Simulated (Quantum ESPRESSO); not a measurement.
Entries from a set of simulations; values are calculated unless marked as measured. Some values are withheld and marked by numbers in brackets.

```
! title: BaLiF3 (Pm-3m): modes at Γ and the response to a field
! method: DFT LDA, scalar-relativistic, plane waves, PseudoDojo norm-conserving pseudopotentials
! program: Quantum ESPRESSO 7.5
! settings of one run: cutoff 92 Ry, 8×8×8 k-mesh, fixed occupations, response threshold 1.00e-18, field response on, q point (0, 0, 0)
! notes: These are harmonic frequencies at zero temperature: anharmonic shifts and linewidths and thermal expansion are left out. Spin-orbit coupling is left out, which can matter for the heavy elements here. The structure comes from a database and need not be the phase that is stable at ambient conditions.
! space group after relaxation: Pm-3m
! volume per atom: 11.8 Å³
! gap on the k-mesh: 6.65 eV
! highest optical zone-centre mode (no LO-TO term): 404.8 cm⁻¹
! lowest optical zone-centre mode: 152.2 cm⁻¹
! highest mode moved by the LO-TO term: [1]
! mean high-frequency dielectric constant: 2.72
! largest Born charge in size (third of the trace): 2.78 e
! mean static dielectric constant: 12.2
! imaginary optical modes at the zone centre (no q mesh in this session): none
CELL_PARAMETERS angstrom
3.89246 0.00000 0.00000
0.00000 3.89246 0.00000
0.00000 0.00000 3.89246
ATOMIC_POSITIONS crystal
Ba 0.00000 0.00000 0.00000
Li 0.50000 0.50000 0.50000
F 0.00000 0.50000 0.50000
F 0.50000 0.50000 0.00000
F 0.50000 0.00000 0.50000
```

Fill in the bracketed values.

[1] highest mode moved by the LO-TO term (BaLiF3): 516.1 cm⁻¹. Along the directions run, the highest mode that the macroscopic field moves lies at 516 cm⁻¹.

Wall times in the study that this comes from, which may hold more runs than are used here (LDA, BaLiF3, 5 atoms), on shared hosts:

| program | run | k-mesh | cutoff | hardware | runs | wall time |
| --- | --- | --- | --- | --- | --- | --- |
| Quantum ESPRESSO's pw.x | SCF | 4×4×4 | 92 Ry | 4 MPI ranks of Intel Xeon at 2.70GHz | 1 | 6.8 s |
| Quantum ESPRESSO's pw.x | cell relaxation | 6×6×6 | 110 Ry | 4 MPI ranks of Intel Xeon at 2.70GHz | 1 | 73 s |
| Quantum ESPRESSO's pw.x | SCF | 8×8×8 | 92 Ry | 4 MPI ranks of Intel Xeon at 2.70GHz | 1 | 20 s |
| Quantum ESPRESSO's ph.x | phonons by linear response | 8×8×8 | 92 Ry | 4 MPI ranks of Intel Xeon at 2.70GHz | 1 | 12 min |
| Quantum ESPRESSO's dynmat.x | zone-centre modes, IR and Raman | 8×8×8 | 92 Ry | 1 thread of Intel Xeon at 2.70GHz | 3 | 0.68 to 0.71 s each |
| Quantum ESPRESSO's dynmat.x | zone-centre modes, IR and Raman (altered settings) | 8×8×8 | 92 Ry | 1 thread of Intel Xeon at 2.70GHz | 1 | 0.67 s |

Each time is that of one step. Some steps read the files of earlier runs, which need not all be listed here.

[Host names and launcher messages were left out of these logs when they were recorded.]

[Logs are printed without paths, hosts, clocks, repeated set-up lines and the standing remarks that a program may print on its own settings, such as how far it seeks lower states.]

[Hosts, paths, dates, database ids (printed as entryN), source tags and the programs' standing remarks are cut or masked in the printed files.]
